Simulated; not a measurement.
# V_S in ZnS (F-43m), charge +1

How does the lattice of ZnS (F-43m) respond to V_S at charge +1, and which states lie at the filling edge? The model is a cell of 54 host atoms with 1 S taken out.

Main program and level: unnamed code; plane-wave PAW DFT, r2SCAN; relaxation and single points of a defect supercell at fixed charge in a uniform background.

**1. Set-up**

The cell holds 53 atoms: 27 Zn and 26 S. Cell: a = 11.092 Å, b = 11.092 Å, c = 11.092 Å, α = 60.0°, β = 60.0°, γ = 60.0°. It derives from ZnS (space group F-43m). Nearest the centre at fractional (0.250, 0.583, 0.583): Zn34 at 2.26 Å, Zn16 at 2.26 Å, Zn28 at 2.26 Å, Zn32 at 2.26 Å, S15 at 3.70 Å, S11 at 3.70 Å, S47 at 3.70 Å, S6 at 3.70 Å. The cell carries charge +1.

The host's dielectric constants go in as inputs: 6.09 for the electrons alone, 9.21 with the ions, computed on the host (DFPT, PBEsol, on the r2SCAN cell), and a cell off the functional's own equilibrium shifts the ionic part.

The relaxed host is scaled by −3.0 % along all axes; the dielectric constants are those of the unstrained host.

The cell's shortest repeat is 11.1 Å.

The total moment is held at 1 μB.

**2. Geometry, r2SCAN**

Each atom starts 0.05 Å or so off its site in a random direction: a symmetric start keeps its symmetry, and would miss off-centre moves and Jahn–Teller distortions. Forces are taken at one point at (¼, ¼, ¼). The cell holds 1 electron fewer than the neutral one, with a uniform background that keeps it neutral on the whole. The electron count is odd, so at least one spin is unpaired; this run locks the moment at 1 μB.

The input, qp1_M1.relax/input.yaml:

```yaml
crystal:
  lattice:
    - [0.0, 7.84291917, 7.84291917]
    - [7.84291917, 0.0, 7.84291917]
    - [7.84291917, 7.84291917, 0.0]
  atoms:
    - { symbol: Zn, position: [0.0, 0.0, 0.0] }
    - { symbol: S, position: [0.25, 0.25, 0.25] }
    - { symbol: Zn, position: [0.0, 0.0, 0.33333333] }
    - { symbol: S, position: [0.25, 0.25, 0.58333333] }
    - { symbol: Zn, position: [0.0, 0.0, 0.66666667] }
    - { symbol: S, position: [0.25, 0.25, 0.91666667] }
    - { symbol: Zn, position: [0.0, 0.33333333, 0.0] }
    - { symbol: S, position: [0.25, 0.58333333, 0.25] }
    - { symbol: Zn, position: [0.0, 0.33333333, 0.33333333] }
    - { symbol: Zn, position: [0.0, 0.33333333, 0.66666667] }
    - { symbol: S, position: [0.25, 0.58333333, 0.91666667] }
    - { symbol: Zn, position: [0.0, 0.66666667, 0.0] }
    - { symbol: S, position: [0.25, 0.91666667, 0.25] }
    - { symbol: Zn, position: [0.0, 0.66666667, 0.33333333] }
    - { symbol: S, position: [0.25, 0.91666667, 0.58333333] }
    - { symbol: Zn, position: [0.0, 0.66666667, 0.66666667] }
    - { symbol: S, position: [0.25, 0.91666667, 0.91666667] }
    - { symbol: Zn, position: [0.33333333, 0.0, 0.0] }
    - { symbol: S, position: [0.58333333, 0.25, 0.25] }
    - { symbol: Zn, position: [0.33333333, 0.0, 0.33333333] }
    - { symbol: S, position: [0.58333333, 0.25, 0.58333333] }
    - { symbol: Zn, position: [0.33333333, 0.0, 0.66666667] }
    - { symbol: S, position: [0.58333333, 0.25, 0.91666667] }
    - { symbol: Zn, position: [0.33333333, 0.33333333, 0.0] }
    - { symbol: S, position: [0.58333333, 0.58333333, 0.25] }
    - { symbol: Zn, position: [0.33333333, 0.33333333, 0.33333333] }
    - { symbol: S, position: [0.58333333, 0.58333333, 0.58333333] }
    - { symbol: Zn, position: [0.33333333, 0.33333333, 0.66666667] }
    - { symbol: S, position: [0.58333333, 0.58333333, 0.91666667] }
    - { symbol: Zn, position: [0.33333333, 0.66666667, 0.0] }
    - { symbol: S, position: [0.58333333, 0.91666667, 0.25] }
    - { symbol: Zn, position: [0.33333333, 0.66666667, 0.33333333] }
    - { symbol: S, position: [0.58333333, 0.91666667, 0.58333333] }
    - { symbol: Zn, position: [0.33333333, 0.66666667, 0.66666667] }
    - { symbol: S, position: [0.58333333, 0.91666667, 0.91666667] }
    - { symbol: Zn, position: [0.66666667, 0.0, 0.0] }
    - { symbol: S, position: [0.91666667, 0.25, 0.25] }
    - { symbol: Zn, position: [0.66666667, 0.0, 0.33333333] }
    - { symbol: S, position: [0.91666667, 0.25, 0.58333333] }
    - { symbol: Zn, position: [0.66666667, 0.0, 0.66666667] }
    - { symbol: S, position: [0.91666667, 0.25, 0.91666667] }
    - { symbol: Zn, position: [0.66666667, 0.33333333, 0.0] }
    - { symbol: S, position: [0.91666667, 0.58333333, 0.25] }
    - { symbol: Zn, position: [0.66666667, 0.33333333, 0.33333333] }
    - { symbol: S, position: [0.91666667, 0.58333333, 0.58333333] }
    - { symbol: Zn, position: [0.66666667, 0.33333333, 0.66666667] }
    - { symbol: S, position: [0.91666667, 0.58333333, 0.91666667] }
    - { symbol: Zn, position: [0.66666667, 0.66666667, 0.0] }
    - { symbol: S, position: [0.91666667, 0.91666667, 0.25] }
    - { symbol: Zn, position: [0.66666667, 0.66666667, 0.33333333] }
    - { symbol: S, position: [0.91666667, 0.91666667, 0.58333333] }
    - { symbol: Zn, position: [0.66666667, 0.66666667, 0.66666667] }
    - { symbol: S, position: [0.91666667, 0.91666667, 0.91666667] }
  host:
    repeats: [3, 3, 3]
    atoms:
      - { symbol: Zn, position: [0.0, 0.0, 0.0] }
      - { symbol: S, position: [0.75, 0.75, 0.75] }
total_charge: 1
basis:
  ecutwfc: 500
  xc_grid: 2
hamiltonian:
  xc: r2scan
  pseudopotentials: { kind: paw, paw: { folder: soft_1 } }
kpoints:
  mp_grid: { grid: [1, 1, 1], shift: [0.25, 0.25, 0.25] }
magnetization:
  spin_polarized: true
  initial_magnetization: 1
  spin_locking: { lock_magnetization: hard }
scf:
  occupations: { method: fixed }
  max_iter: 80
output:
  forces: true
  charged_corrections:
    epsilon: 6.09
    static_epsilon: 9.21
    defect_position: [0.25, 0.583333, 0.583333]
relax:
  f_tol: 0.02
  max_steps: 80
  random_displacement: { amplitude: 0.05, seed: 5642 }
checkpoint:
  write: "../qp1_M1.relax.run"
  compress: false
  write_wavefunctions: true
  write_every: 100000
```

The run is started by

```sh
dft run input.yaml --threads 4 --pin off --max-ram 15073MiB --backend cpu --events-out ev --progress --plain --runs-dir out
```

Numbers of over 12 decimals in the logs are rounded to 6 here.

Log:

```text
[... repeated set-up lines and file paths are left out, and long positions are rounded to six places ...]
Warning: This run holds its total moment fixed (magnetization.spin_locking.lock_magnetization: hard) and mixes its density by anderson or broyden (scf.mixing.algorithm, typed or taken by auto). [...]
Engine: dft, aarch64-unknown-linux-gnu
Pseudopotentials: kind: paw
Pseudopotential: Zn, paw, valence charge 12, recommended cutoff 500 eV (meta_gga), soft_1/Zn.paw
Pseudopotential: S, paw, valence charge 6, recommended cutoff 500 eV (meta_gga), soft_1/S.paw
Functional definition: r2SCAN
  parameter k0 = 0.174
  parameter k1 = 0.065
  parameter a1 = 4.9479
  exchange = r2scan_x(k0 = k0, k1 = k1, a1 = a1)
  correlation = r2scan_c
Crystal: 53 atoms, lattice volume = 964.858 Å³
Basis set: ecut = 500 eV, 24357 PW (Γ), exchange–correlation on 162×162×162 points (8 copies of the dense FFT grid, shifted against one another)
Bands: 293, of which v1, the nominal top of the filled ones, is band 240 counted from 1 (239 counted from 0)
Symmetry: 1 space group operations
k-points: 1
Non-local potential: Zn, projectors of the file, l = 0: 2, l = 1: 2, l = 2: 3, l = 3: 1
Non-local potential: S, projectors of the file, l = 0: 2, l = 1: 2, l = 2: 1
PAW form: soft (Blöchl's): semilocal exchange-correlation on the pseudo side does not see the compensation charge
PAW frozen core: Zn, regenerated for the run's functional (the file was generated under x = pbe(κ = 0.804, μ = 0.219515), c = pbe(β = 0.066725))
PAW frozen core: S, regenerated for the run's functional (the file was generated under x = pbe(κ = 0.804, μ = 0.219515), c = pbe(β = 0.066725))
PAW one-centre angular grid: Zn, 590 points (default); XC on 160 Gauss nodes
PAW one-centre angular grid: S, 302 points (default); XC on 160 Gauss nodes
Initial density: superposition of atomic densities (chi_scale 0.1, normalization cell, long waves kept (reshape's long-wave potential 0.16 eV rms))
Starting moments: Σ|m| = 1 μB on 53 of 53 sites
Initial wavefunctions: pseudopotential atomic-orbital guess
Functional: x = r2scan, c = r2scan; τ floored in thin density (d = 2e-4 eV/Å³)
SCF iter   1: F=—  HF=-113397.827424 eV  |F-HF|=—  |Δ(HF+E_count)|=         —  Δρ=3.19e-2 (↑2.96e-2 ↓3.19e-2)  dr2=2.02e1  dr2_τ=1.29e-1  dr2_m=3.81e-2  M=1.000 μB ∫|m|=1.033 μB  β_m=1.20  ethr=3.10e-3  ⟨swp⟩=5.0  Hψ=2142  notcnv=0  defer=98
preconditioner: auto → Resta (q_TF=auto, 2.428 Å⁻¹)  ε∞=5.5  [insulator: Δε(μ)=0.998 eV  Ē_g=12.342 eV  n_scr=258 (ndim 8)  ℏωp=26.2 eV  f_vac=0.001  ε∞_Penn≈5.5]
spin=Collinear: Resta preconditioning applied to the charge; magnetization (m = ρ↑ − ρ↓) channel mixes plain (no charge-response kernel on spin).
SCF iter   2: F=—  HF=-113395.560347 eV  |F-HF|=—  |Δ(HF+E_count)|=    2.27e0  Δρ=1.74e-2 (↑1.74e-2 ↓1.71e-2)  dr2=7.55e0  dr2_τ=1.39e-2  dr2_m=1.29e-3  M=1.000 μB ∫|m|=1.101 μB  β_m=1.20  ethr=3.10e-3  ⟨swp⟩=3.0  Hψ=1051  notcnv=0  defer=98  κ⁻¹=1.0e0(r=1)
SCF iter   3: F=—  HF=-113395.194105 eV  |F-HF|=—  |Δ(HF+E_count)|=   3.66e-1  Δρ=6.36e-3 (↑6.29e-3 ↓6.36e-3)  dr2=1.42e0  dr2_τ=3.50e-3  dr2_m=3.01e-3  M=1.000 μB ∫|m|=1.088 μB  β_m=1.20  ethr=1.58e-3  ⟨swp⟩=3.0  Hψ=1027  notcnv=0  defer=102  κ⁻¹=3.1e-2(r=2)
SCF iter   4: F=—  HF=-113395.208845 eV  |F-HF|=—  |Δ(HF+E_count)|=   1.47e-2  Δρ=2.62e-3 (↑2.26e-3 ↓2.62e-3)  dr2=1.40e-1  dr2_τ=9.17e-4  dr2_m=5.87e-3  M=1.000 μB ∫|m|=1.086 μB  β_m=1.20  ethr=2.96e-4  ⟨swp⟩=3.0  Hψ=1025  notcnv=0  defer=103  κ⁻¹=9.9e-3(r=3)
SCF iter   5: F=—  HF=-113395.268814 eV  |F-HF|=—  |Δ(HF+E_count)|=   6.00e-2  Δρ=1.91e-3 (↑1.91e-3 ↓1.87e-3)  dr2=7.16e-2  dr2_τ=3.23e-4  dr2_m=1.48e-4  M=1.000 μB ∫|m|=1.080 μB  β_m=1.20  ethr=2.93e-5  ⟨swp⟩=4.0  Hψ=972  notcnv=0  defer=103  κ⁻¹=1.6e-3(r=4)
SCF iter   6: F=—  HF=-113395.272615 eV  |F-HF|=—  |Δ(HF+E_count)|=   3.80e-3  Δρ=5.14e-4 (↑4.83e-4 ↓5.14e-4)  dr2=6.64e-3  dr2_τ=4.11e-5  dr2_m=1.30e-4  M=1.000 μB ∫|m|=1.079 μB  β_m=1.20  ethr=1.49e-5  ⟨swp⟩=3.5  Hψ=972  notcnv=0  defer=103  κ⁻¹=6.6e-4(r=5)
SCF iter   7: F=—  HF=-113395.270573 eV  |F-HF|=—  |Δ(HF+E_count)|=   2.04e-3  Δρ=2.58e-4 (↑2.58e-4 ↓2.57e-4)  dr2=1.38e-3  dr2_τ=1.82e-5  dr2_m=8.05e-7  M=1.000 μB ∫|m|=1.079 μB  β_m=1.20  ethr=1.39e-6  ⟨swp⟩=3.0  Hψ=1069  notcnv=0  defer=103  κ⁻¹=2.4e-5(r=6)
SCF iter   8: F=—  HF=-113395.273515 eV  |F-HF|=—  |Δ(HF+E_count)|=   2.94e-3  Δρ=1.44e-4 (↑1.27e-4 ↓1.44e-4)  dr2=3.56e-4  dr2_τ=1.30e-6  dr2_m=2.97e-6  M=1.000 μB ∫|m|=1.079 μB  β_m=1.20  ethr=2.89e-7  ⟨swp⟩=2.0  Hψ=969  notcnv=0  defer=103  κ⁻¹=9.6e-6(r=7)
SCF iter   9: F=—  HF=-113395.274288 eV  |F-HF|=—  |Δ(HF+E_count)|=   7.72e-4  Δρ=1.36e-4 (↑1.36e-4 ↓1.30e-4)  dr2=4.01e-4  dr2_τ=9.90e-7  dr2_m=1.81e-7  M=1.000 μB ∫|m|=1.079 μB  β_m=1.20  ethr=7.44e-8  ⟨swp⟩=2.0  Hψ=897  notcnv=0  defer=103  κ⁻¹=1.1e-6(r=8)
SCF iter  10: F=—  HF=-113395.274104 eV  |F-HF|=—  |Δ(HF+E_count)|=   1.84e-4  Δρ=7.71e-5 (↑7.61e-5 ↓7.71e-5)  dr2=1.50e-4  dr2_τ=3.85e-7  dr2_m=3.65e-8  M=1.000 μB ∫|m|=1.079 μB  β_m=1.20  ethr=7.44e-8  ⟨swp⟩=1.0  Hψ=488  notcnv=0  defer=103  κ⁻¹=6.4e-7(r=8)
SCF iter  11: F=—  HF=-113395.273928 eV  |F-HF|=—  |Δ(HF+E_count)|=   1.75e-4  Δρ=1.80e-5 (↑1.76e-5 ↓1.80e-5)  dr2=4.69e-6  dr2_τ=2.24e-8  dr2_m=1.18e-8  M=1.000 μB ∫|m|=1.079 μB  β_m=1.20  ethr=3.13e-8  ⟨swp⟩=2.0  Hψ=857  notcnv=0  defer=103  κ⁻¹=4.4e-7(r=8)
SCF iter  12: F=-113395.273949 eV  HF=-113395.273946 eV  |F-HF|=2.97e-6  |Δ(HF+E_count)|=   1.77e-5  Δρ=8.03e-6 (↑8.03e-6 ↓8.00e-6)  dr2=7.96e-7  dr2_τ=1.11e-8  dr2_m=2.40e-8  M=1.000 μB ∫|m|=1.079 μB  ethr=9.79e-10  ⟨swp⟩=4.0  Hψ=1979  notcnv=0
SCF 1 converged in 12 iterations: F = -113395.273949 eV  dr2 = 7.96e-7
  greatest PAW one-centre occupation: 0.984 electrons in one spin orbital (limit 2), on the Zn atom at site 27 (counted from 0), in its partial waves of l = 2
relax step   1: F+E_penalty+E_count = -113395.27394899 eV  Δ(F+E_penalty+E_count) = +0.000e0 eV  max|allowed force component| = 1.073e0 eV/Å  Δτ_max = 0.0000 Å  (12 SCF iters, dr2 threshold 1.00e-5 eV, accepted)
[... the SCF cycles and remarks between the steps are left out from here to the last step ...]
relax step   2: F+E_penalty+E_count = -113395.89340531 eV  Δ(F+E_penalty+E_count) = -6.195e-1 eV  max|allowed force component| = 4.818e-1 eV/Å  Δτ_max = 0.0511 Å  (7 SCF iters, dr2 threshold 7.20e-5 eV, accepted)
relax step   3: F+E_penalty+E_count = -113396.10125709 eV  Δ(F+E_penalty+E_count) = -2.079e-1 eV  max|allowed force component| = 2.432e-2 eV/Å  Δτ_max = 0.0601 Å  (9 SCF iters, dr2 threshold 1.45e-5 eV, accepted)
[...]
SCF iter   4: F=—  HF=-113396.102135 eV  |F-HF|=—  |Δ(HF+E_count)|=   4.49e-5  Δρ=1.87e-5 (↑1.87e-5 ↓1.77e-5)  dr2=1.59e-5  dr2_τ=2.84e-8  dr2_m=1.88e-7  M=1.000 μB ∫|m|=1.082 μB  β_m=1.20  ethr=3.85e-8  ⟨swp⟩=2.0  Hψ=914  notcnv=0  defer=100  κ⁻¹=1.5e-3(r=3)
SCF iter   5: F=—  HF=-113396.102607 eV  |F-HF|=—  |Δ(HF+E_count)|=   4.72e-4  Δρ=1.25e-5 (↑1.24e-5 ↓1.25e-5)  dr2=8.70e-6  dr2_τ=1.34e-8  dr2_m=8.12e-9  M=1.000 μB ∫|m|=1.082 μB  β_m=1.20  ethr=3.32e-9  ⟨swp⟩=2.5  Hψ=958  notcnv=0  defer=98  κ⁻¹=7.9e-4(r=4)
SCF iter   6: F=—  HF=-113396.102608 eV  |F-HF|=—  |Δ(HF+E_count)|=   9.83e-7  Δρ=3.68e-6 (↑3.33e-6 ↓3.68e-6)  dr2=6.63e-7  dr2_τ=3.54e-9  dr2_m=1.49e-8  M=1.000 μB ∫|m|=1.083 μB  β_m=1.20  ethr=1.82e-9  ⟨swp⟩=3.0  Hψ=939  notcnv=0  defer=98  κ⁻¹=1.5e-4(r=5)
SCF iter   7: F=—  HF=-113396.102608 eV  |F-HF|=—  |Δ(HF+E_count)|=   6.59e-8  Δρ=2.28e-6 (↑2.28e-6 ↓2.11e-6)  dr2=2.27e-7  dr2_τ=5.59e-10  dr2_m=8.27e-10  M=1.000 μB ∫|m|=1.082 μB  β_m=1.20  ethr=1.38e-10  ⟨swp⟩=2.0  Hψ=911  notcnv=0  defer=98  κ⁻¹=3.9e-5(r=6)
SCF iter   8: F=—  HF=-113396.102608 eV  |F-HF|=—  |Δ(HF+E_count)|=   1.03e-7  Δρ=1.26e-6 (↑1.20e-6 ↓1.26e-6)  dr2=6.84e-8  dr2_τ=2.10e-10  dr2_m=4.99e-10  M=1.000 μB ∫|m|=1.082 μB  β_m=1.20  ethr=2.09e-11  ⟨swp⟩=4.0  Hψ=1979  notcnv=0  κ⁻¹=1.4e-5(r=7)
SCF iter   9: F=-113396.102608 eV  HF=-113396.102608 eV  |F-HF|=9.46e-10  |Δ(HF+E_count)|=   3.91e-8  Δρ=5.60e-7 (↑5.14e-7 ↓5.60e-7)  dr2=1.23e-8  dr2_τ=3.84e-11  dr2_m=8.49e-11  M=1.000 μB ∫|m|=1.082 μB  ethr=1.43e-11  ⟨swp⟩=4.0  Hψ=1688  notcnv=0
SCF 5 converged in 9 iterations: F = -113396.102608 eV  dr2 = 1.23e-8
relax step   5: F+E_penalty+E_count = -113396.10260780 eV  Δ(F+E_penalty+E_count) = -5.025e-4 eV  max|allowed force component| = 1.148e-2 eV/Å  Δτ_max = 0.0079 Å  (9 SCF iters, accepted)
NSCF: frozen V_eff on 1 k-points
the band table was solved once a step of the walk had ended and its energy, with any forces and stress, was formed, with the checks that follow a solve (2603 applications of the Hamiltonian). They found nothing against the state; [...]
iter 1 solved again at ethr=2.56e-12 eV; its pass at ethr=3.10e-3 eV (dr2=1.23e-8 eV) is discarded
SCF iter   1: F=—  HF=-113396.102608 eV  |F-HF|=—  |Δ(HF+E_count)|=         —  Δρ=5.60e-7 (↑5.15e-7 ↓5.60e-7)  dr2=1.23e-8  dr2_τ=3.86e-11  dr2_m=8.46e-11  M=1.000 μB ∫|m|=1.082 μB  β_m=1.20  ethr=2.56e-12  ⟨swp⟩=2.0  Hψ=2098  notcnv=0
SCF iter   2: F=-113396.102608 eV  HF=-113396.102608 eV  |F-HF|=4.80e-10  |Δ(HF+E_count)|=   1.40e-9  Δρ=4.25e-7 (↑4.14e-7 ↓4.25e-7)  dr2=7.96e-9  dr2_τ=1.80e-11  dr2_m=5.00e-12  M=1.000 μB ∫|m|=1.082 μB  ethr=2.56e-12  ⟨swp⟩=2.5  Hψ=1074  notcnv=0
SCF 6 converged in 2 iterations: F = -113396.102608 eV  dr2 = 7.96e-9
NSCF: frozen V_eff on 1 k-points
the band table was solved once a step of the walk had ended and its energy, with any forces and stress, was formed, with the checks that follow a solve (1787 applications of the Hamiltonian). They found nothing against the state; [...]
SCF converged after 2 iterations
Stability not checked: this state was not tested for a lower state beside it, because the mixer in use, unlike msr1, does not test its closes by its own steps (another_mixer; see scf.mixing.algorithm and scf.lower_state_search)
Magnetization: 1.0000 μB (240.0000 up, 239.0000 down)
Absolute magnetization: 1.0983 μB (∫|ρ↑−ρ↓|, with the PAW one-centre terms)
Spin contamination: 0.0031 ħ² per cell (⟨S²⟩ above its minimum at these occupations)
Per-site moments (μB) at R_I (Å): [(7.678968094335801e-5, 0.930381), (0.000989944, 0.928990), (-7.679617183634366e-5, 0.927290), [... 50 left out ...]
Free energy (F): -113396.102608 eV
Harris-Foulkes:  -113396.102608 eV  (|F-HF|=4.80e-10)
Internal energy: -113396.102608 eV  (E = F + TS)
E sigma→0 (E₀):  -113396.102608 eV
Fermi energy:    6.717007 (↑ 6.717007, ↓ 6.552657) eV
--- Per-component energies (eV) ---
  E_band       = 307.279471
  E_kinetic    = 6767.038186
  E_local      = -60013.290339  (includes V_loc(G=0)·N_el)
  E_nonlocal   = 23186.957569
  E_hartree    = 22973.948048
  E_xc         = -4095.780688
  E_vxc        = -3736.867596  (∫ρ·V_xc dr)
  E_paw        = -67773.089535  (= ΣΔE_a)
  E_vpaw       = -12025.874205  (= ΣTr[D̂ρ^β])
  E_aug_tail   = 0.002045  (compensation charges beyond the density's cutoff)
  E_vtau       = 181.419586  (kinetic-family band-sum trace: ∫τ·v_τ [+ j·A + Jᵃ·Aᵃ] dr)
  E_ewald      = -34434.103304
  E_core_change = -7.784590  (= ΣΔE_core)
  E_smearing   = -0.000000  (= −TS)
  E_closure    = 0.000000  (closes the sum)
  E_deformation_potential = 12.815721  (in the stress; not in F)
  Σ components = -113396.102608   (vs F -113396.102608, Δ=0.00e0)
--- Forces (eV/Å), atoms counted from 1 ---
  atom   1  Zn     0.00067160    -0.00357905     0.00101953
  atom   2  S      0.00408981     0.00120226    -0.00369783
  [... 1 atom left out ...]
  atom   4  S      0.00183365    -0.00339041    -0.00115193
  [... 3 atoms left out ...]
  atom   8  S      0.00239859     0.00002254    -0.00342749
  [... 4 atoms left out ...]
  atom  13  S      0.00794881    -0.00249753     0.00018836
  [... 1 atom left out ...]
  atom  15  S     -0.00099821     0.00775152    -0.00171186
  atom  16  Zn    -0.00499865    -0.00360478     0.00141761
  [... 4 atoms left out ...]
  atom  21  S     -0.00524578     0.00227774     0.00273077
  [... 3 atoms left out ...]
  atom  25  S     -0.00178523     0.00930567     0.00724733
  [... 2 atoms left out ...]
  atom  28  Zn    -0.00401158    -0.00312602     0.00034695
  [... 3 atoms left out ...]
  atom  32  Zn    -0.00077363    -0.00289746    -0.00318684
  [... 1 atom left out ...]
  atom  34  Zn     0.00403438     0.00363292     0.00577531
  [... 19 atoms left out ...]
  max |Σ_I F_I| component: 5.91e-4 eV/Å
--- Charged-cell corrections in eV (Makov–Payne, q = +1.000 e, ε = 9.210) ---
  F (periodic)     = -113396.102608  (uncorrected; the corrections below are reported, never added to it)
  E_corr1          = +0.228497  (monopole, q²α_M/2εL)
  F Makov-Payne    = -113395.874111  (F + E_corr1; no measured alignment; for a localised charge, not one spread in a band: unchecked)
  no potential alignment in this run, which stands beside a crystal: run the host's input off dft write-host-input, and read the two finished runs by dft place-levels (neither reads a slab, a wire or a sheet, whose cell leaves a vacuum)
--- Band table (eV) ---
  k-point 0 ↑: bands = ["-7.6556", "-7.2195", "-7.0150", "-7.0147", [... 285 left out ...] "13.9137", "13.9674", "13.9840", "13.9850"]
  k-point 0 ↓: bands = ["-7.6451", "-7.2079", "-7.0017", "-7.0014", [... 285 left out ...] "13.9214", "13.9902", "13.9912", "13.9951"]
--- Relaxed structure (5 steps of the walk, 5 accepted, 0 SCFs on fresh bases) ---
  F+E_penalty+E_count = -113396.10260780 eV   max|allowed force component| = 1.148e-2 eV/Å
  atoms:
    - { symbol: Zn, position: [-0.000358, -6.656404295541556e-6, 0.000592] }
    - { symbol: S, position: [0.249728, 0.250152, 0.250713] }
    [... 1 atom left out ...]
    - { symbol: S, position: [0.249493, 0.253846, 0.583166] }
    [... 3 atoms left out ...]
    - { symbol: S, position: [0.249466, 0.582570, 0.254365] }
    [... 4 atoms left out ...]
    - { symbol: S, position: [0.249758, 0.914271, 0.254110] }
    [... 1 atom left out ...]
    - { symbol: S, position: [0.249282, 0.916150, 0.583003] }
    - { symbol: Zn, position: [0.001074, 0.666136, 0.666809] }
    [... 4 atoms left out ...]
    - { symbol: S, position: [0.581090, 0.253705, 0.583421] }
    [... 3 atoms left out ...]
    - { symbol: S, position: [0.581131, 0.582818, 0.254169] }
    [... 2 atoms left out ...]
    - { symbol: Zn, position: [0.332844, 0.334927, 0.666591] }
    [... 3 atoms left out ...]
    - { symbol: Zn, position: [0.332961, 0.666047, 0.335223] }
    [... 1 atom left out ...]
    - { symbol: Zn, position: [0.336022, 0.669204, 0.669739] }
    [... 19 atoms left out ...]
```

The job ended after 5.1 min (4 threads of Arm Neoverse V2, shared host; peak memory 4 GiB).

The steps of the relaxation:

| step | energy less that of the first step (eV) | largest force component (eV/Å) |
| --- | --- | --- |
| 1 | 0.0000 | 1.0733 |
| 2 | -0.6195 | 0.4818 |
| 3 | -0.8273 | 0.0243 |
| 4 | -0.8282 | 0.0305 |
| 5 | -0.8287 | 0.0115 |

The atoms that moved most (Å, from the sites as typed, ahead of the random displacement, the mean shift of all atoms taken out):

| atom | dx | dy | dz | length |
| --- | --- | --- | --- | --- |
| Zn34 | 0.039 | 0.039 | 0.039 | 0.068 |
| S4 | 0.024 | -0.012 | 0.024 | 0.036 |
| S8 | 0.023 | 0.024 | -0.012 | 0.035 |
| S45 | -0.013 | 0.023 | 0.022 | 0.035 |
| S21 | 0.025 | -0.023 | 0.010 | 0.035 |
| S6 | 0.009 | -0.023 | 0.025 | 0.035 |
| S25 | 0.024 | 0.009 | -0.023 | 0.034 |
| S13 | 0.008 | 0.024 | -0.023 | 0.034 |

The largest force component ends at 0.0115 eV/Å, within the tolerance of 0.02 eV/Å. The energy fell by 0.83 eV, counted from the randomly displaced start.

The atoms nearest to the centre after the run:

| atom | distance (Å) |
| --- | --- |
| Zn32 | 2.247 |
| Zn28 | 2.250 |
| Zn16 | 2.254 |
| Zn34 | 2.339 |
| S8 | 3.656 |
| S4 | 3.658 |
| S45 | 3.659 |
| S13 | 3.661 |
| S25 | 3.662 |
| S51 | 3.664 |
| S21 | 3.664 |
| S6 | 3.666 |
| S47 | 3.667 |
| S15 | 3.686 |
| S27 | 3.686 |
| S11 | 3.688 |

(Part 1 of 2 ends here.)

[Logs are printed without paths, hosts, clocks, repeated set-up lines and the standing remarks that a program may print on its own settings, such as how far it seeks lower states.]

[Hosts, paths, dates, database ids (printed as entryN), source tags and the programs' standing remarks are cut or masked in the printed files.]

[A defect's name tells the site on which it was built; relaxed atoms can leave that site.]

[For some hosts the program warned that the k-mesh of the response run may be too coarse for force constants and the static dielectric constant; such warnings are not shown here.]
